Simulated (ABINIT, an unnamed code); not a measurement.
# CdSe (F-43m): G0W0 on several meshes in ABINIT, part 2 of 2

Aim: the GW shift of CdSe (F-43m) against the k mesh.

ABINIT 10.8.3; PBE and many-body steps on it, plane waves. Known limits of the many-body steps: not at the basis limit; mesh may overstate the screening; no spin-orbit coupling; coarse k mesh.

So far. Step 4 (4×4×4): The gap on the mesh goes from 0.55 eV to 1.19 eV, a correction of +0.64 eV. Step 5 (Empty states on the mesh, 6×6×6 mesh, 254 bands): On this mesh the gap is 0.547 eV.

**6. Screening, 6×6×6 mesh, 232 bands, screening to 247.6 eV**

This step: RPA screening on PBE, plane waves, norm-conserving pseudopotentials.

run.abi reads:

```
acell 3*1.0 Angstrom
rprim 
  -0.000000000000 3.070271198600 3.070271198600
  3.070271198600 -0.000000000000 3.070271198600
  3.070271198600 3.070271198600 0.000000000000
ntypat 2
znucl 48 34
natom 2
typat 1 2
xred 
  0.000000000000 0.000000000000 0.000000000000
  0.750000000000 0.750000000000 0.750000000000
pp_dirpath "pseudos"
pseudos "Cd.upf, Se.upf"
ecut 48
ngkpt 6 6 6
nshiftk 1
shiftk 0 0 0
kptopt 1
chksymbreak 0
istwfk *1
occopt 1
irdwfk 1
optdriver 3
nband 232
ecuteps 9.1
inclvkb 2
awtr 1
symchi 1
indata_prefix "in"
outdata_prefix "out"
tmpdata_prefix "tmp"
```

Started as:

```bash
OMP_NUM_THREADS=1 mpirun -n 8 abinit run.abi > log
```

Numbers of over 12 decimals in the logs are rounded to 6 here.

The log of the run:

```text
.Version 10.8.3 of ABINIT. v10.8.2 released Aug 2026.

 Symmetries : space group F-4 3 m (#216); Bravais cF (face-center cubic)
[... echo of the input left out ...]
== DATASET  1 ==================================================================
-   mpi_nproc: 8, omp_nthreads: 1 (-1 if OMP is not activated)

--- !DatasetInfo
iteration_state: {dtset: 1, }
dimensions: {natom: 2, nkpt: 16, mband: 232, nsppol: 1, nspinor: 1, nspden: 1, mpw: 6233, }
cutoff_energies: {ecut:  48.0, pawecutdg:  -1.0, }
electrons: {nelect:   4.40000000E+01, charge:   0.00000000E+00, occopt:   1.00000000E+00, tsmear:   1.00000000E-02, }

 SCREENING: Calculation of the susceptibility and dielectric matrices

 Based on a program developped by R.W. Godby, V. Olevano, G. Onida, and L. Reining.
 Incorporated in ABINIT by V. Olevano, G.-M. Rignanese, and M. Torrent.
.Using double precision arithmetic ; gwpc =  8

[... cell and pseudopotentials left out ...]
--------------------------------------------------------------------------------

 ==== K-mesh for the wavefunctions ====
 Number of points in the irreducible wedge :    16
[... list of points left out ...]
 Together with 24 symmetry operations and time-reversal symmetry
 yields   216 points in the full Brillouin Zone.

 ==== Q-mesh for the screening function ====
 Number of points in the irreducible wedge :    16
[... list of points left out ...]
 Together with 24 symmetry operations and time-reversal symmetry
 yields   216 points in the full Brillouin Zone.

 setmesh: FFT mesh size selected  =    40x   40x   40
          total number of points  =        64000

 vcoul_init : cutoff-mode = AUXILIARY_FUNCTION
 q-points for optical limit:   1
     1)      0.000010    0.000020    0.000030

- screening: taking advantage of time-reversal symmetry
- Maximum band index for partially occupied states nbvw = 22
- Remaining bands to be divided among processors   nbcw = 210
- Number of bands treated by each node ~26

 Number of electrons calculated from density =   44.0000; Expected =   44.0000
 average of density, n =  0.112641
 r_s =    1.2845
 omega_plasma =   32.3745 [eV]

 calculating chi0 at frequencies [eV] :
  1    0.000000E+00    0.000000E+00
  2    0.000000E+00    3.237453E+01

--------------------------------------------------------------------------------
  q-point number  1        q = ( 0.000000, 0.000000, 0.000000) [r.l.u.]
--------------------------------------------------------------------------------
[... chi0 elements left out ...]
 For q-point:  0.000010 0.000020 0.000030
  dielectric constant =  19.8863
  dielectric constant without local fields =  20.7831

  Average fulfillment of the sum rule on Im[epsilon] for q-point    1 :     61.84  [%]
[... wings left out ...]
  q-point number  2        q = ( 0.166667, 0.000000, 0.000000) [r.l.u.]
--------------------------------------------------------------------------------
[... chi0 elements left out ...]
  Average fulfillment of the sum rule on Im[epsilon] for q-point    2 :     71.03  [%]

 [... 14 further q-points ...]
```

This step gave:

- ε∞ with local fields, on this mesh, along the program's q direction: 19.89
- the same without local fields: 20.78
- plasma frequency: 32.37 eV
- plane waves in the screening matrix: 531

**7. 6×6×6**

This step: G0W0 on PBE, plane waves, norm-conserving pseudopotentials.

Changes to run.abi since step 6:

```diff
@@ -23,8 +23,15 @@
 irdwfk 1
-optdriver 3
+optdriver 4
 nband 232
+gwcalctyp 0
+ecutsigx 48
+symsigma 1
+nkptgw 1
+kptgw 
+  0.0000000000 0.0000000000 0.0000000000
+bdgw 
+  20 26
 ecuteps 9.1
-inclvkb 2
-awtr 1
-symchi 1
+irdscr 1
+ppmodel 1
 indata_prefix "in"
```

The log of the run:

```text
.Version 10.8.3 of ABINIT. v10.8.2 released Aug 2026.

 Symmetries : space group F-4 3 m (#216); Bravais cF (face-center cubic)
[... echo of the input left out ...]
== DATASET  1 ==================================================================
-   mpi_nproc: 8, omp_nthreads: 1 (-1 if OMP is not activated)

--- !DatasetInfo
iteration_state: {dtset: 1, }
dimensions: {natom: 2, nkpt: 16, mband: 232, nsppol: 1, nspinor: 1, nspden: 1, mpw: 6233, }
cutoff_energies: {ecut:  48.0, pawecutdg:  -1.0, }
electrons: {nelect:   4.40000000E+01, charge:   0.00000000E+00, occopt:   1.00000000E+00, tsmear:   1.00000000E-02, }

 SIGMA: Calculation of the GW corrections

 Based on a program developped by R.W. Godby, V. Olevano, G. Onida, and L. Reining.
 Incorporated in ABINIT by V. Olevano, G.-M. Rignanese, and M. Torrent.
.Using double precision arithmetic ; gwpc =  8

[... cell and pseudopotentials left out ...]
--------------------------------------------------------------------------------

 ==== K-mesh for the wavefunctions ====
 Number of points in the irreducible wedge :    16
[... list of points left out ...]
 Together with 24 symmetry operations and time-reversal symmetry
 yields   216 points in the full Brillouin Zone.

 ==== Q-mesh for screening function ====
 Number of points in the irreducible wedge :    16
[... list of points left out ...]
 Together with 24 symmetry operations and time-reversal symmetry
 yields   216 points in the full Brillouin Zone.

 vcoul_init : cutoff-mode = AUXILIARY_FUNCTION
 q-points for optical limit:   1
     1)      0.000010    0.000020    0.000030
 setmesh: FFT mesh size selected  =    54x   54x   54
          total number of points  =       157464

 Number of electrons calculated from density =   44.0000; Expected =   44.0000
[...]
number of q-points in BZ                          216
 number of frequencies for dSigma/dE                 9
 frequency step for dSigma/dE [eV]                0.25
 number of omega for Sigma on real axis              0
 max omega for Sigma on real axis  [eV]           0.00
 zcut for avoiding poles [eV]                     0.10

 EPSILON^-1 parameters (SCR file):
 dimension of the eps^-1 matrix on file            531
 dimension of the eps^-1 matrix used               531
 number of plane-waves for wavefunctions          6183
 number of bands                                   232
 number of q-points in IBZ                          16
 number of frequencies                               2
 number of real frequencies                          1
 number of imag frequencies                          1

 matrix elements of self-energy operator (all in [eV])

 Perturbative Calculation

--- !SelfEnergy_ee
iteration_state: {dtset: 1, }
kpoint     : [   0.000,    0.000,    0.000, ]
spin       : 1
KS_gap     :    0.547
QP_gap     :    1.238
Delta_QP_KS:    0.691
data: !SigmaeeData |
     Band     E0 <VxcDFT>   SigX SigC(E0)      Z dSigC/dE  Sig(E)    E-E0       E
       20   4.535 -15.800 -18.241   1.527   0.794  -0.259 -16.526  -0.726   3.809
       21   4.535 -15.800 -18.241   1.527   0.794  -0.259 -16.526  -0.726   3.809
       22   4.535 -15.800 -18.241   1.527   0.794  -0.259 -16.526  -0.726   3.809
       23   5.083 -11.622  -8.343  -3.322   0.817  -0.224 -11.657  -0.035   5.047
       24  10.480 -10.311  -5.763  -4.350   0.812  -0.231 -10.150   0.161  10.641
       25  10.480 -10.311  -5.763  -4.350   0.812  -0.231 -10.150   0.161  10.641
       26  10.480 -10.311  -5.763  -4.350   0.812  -0.231 -10.150   0.161  10.641

== END DATASET(S) ==============================================================
================================================================================

 -outvars: echo values of variables after computation  --------
           etotal      0.0000000000E+00
            nband         232
             nkpt          16
          spgroup         216
 [... the other variables as echoed above ...]

 Calculation completed.
```

Numbers from this step:

```yaml
g0w0_gap_on_the_points_computed: 1.238 eV
starting_gap_on_the_mesh: 0.5472 eV
k_of_the_valence_top: 0, 0, 0
k_of_the_conduction_bottom: 0, 0, 0
z_at_the_valence_top: 0.794
z_at_the_conduction_bottom: 0.817
least_direct_g0w0_gap_on_the_computed_points: 1.238 eV
```

Against G0W0 in ABINIT (4×4×4 mesh, 232 bands, screening to 247.6 eV, Godby-Needs plasmon pole), the gap moves by +0.053 eV.

**8. Side by side**

```csv
run,mesh,bands,screening cutoff (eV),DFT gap (eV),gap on the mesh (eV),direct (eV),ε∞ used
4×4×4,4×4×4,232,247.6,0.547,1.185,1.185,50.85
6×6×6,6×6×6,232,247.6,0.547,1.238,1.238,19.89
```

**9. Summary of results**

| Property | Result |
| --- | --- |
| 4×4×4 | 1.185 eV |
| 6×6×6 | 1.238 eV |
| known limits | not at the basis limit; mesh may overstate the screening; no spin-orbit coupling; coarse k mesh |

6×6×6: +0.053 eV against 4×4×4. Bands and cutoff are finite, so the gap is not at the basis limit. The miss can reach some tenths of an eV and take either sign; the mesh is an error of its own. In the G0W0 runs levels were corrected at 1 k point alone, so a gap called «on the mesh» is the least over those, and an edge elsewhere would be missed. The 4×4×4 mesh is coarse for this cell, which bears on the long-range parts of exchange and screening. For the PBE start: The RPA ε∞ on this mesh reaches over 25; with a narrow direct gap a coarse mesh can overstate it, and the correction is then too small. The many-body steps are scalar-relativistic: spin-orbit coupling is not in them.

[Paths, hosts, dates, memory and timing lines, banners, echoed tables and standing remarks are left out of the program output.]

[Logs are printed without paths, hosts, clocks, repeated set-up lines and the standing remarks that a program may print on its own settings, such as how far it seeks lower states.]

[Runs of the session that timed out or met a known fault of the program may be left out.]

[Hosts, paths, dates, database ids (printed as entryN), source tags and the programs' standing remarks are cut or masked in the printed files.]

[G0W0 gaps are taken among the corrected bands and points alone; a level outside them can change the order at an edge.]

[Where the unnamed code stands beside ABINIT at settings called matched, ABINIT's density can come from a denser mesh and the files from another edition; pairs whose starting gaps differed by over 0.03 eV were left out, so agreement reads better than it is.]
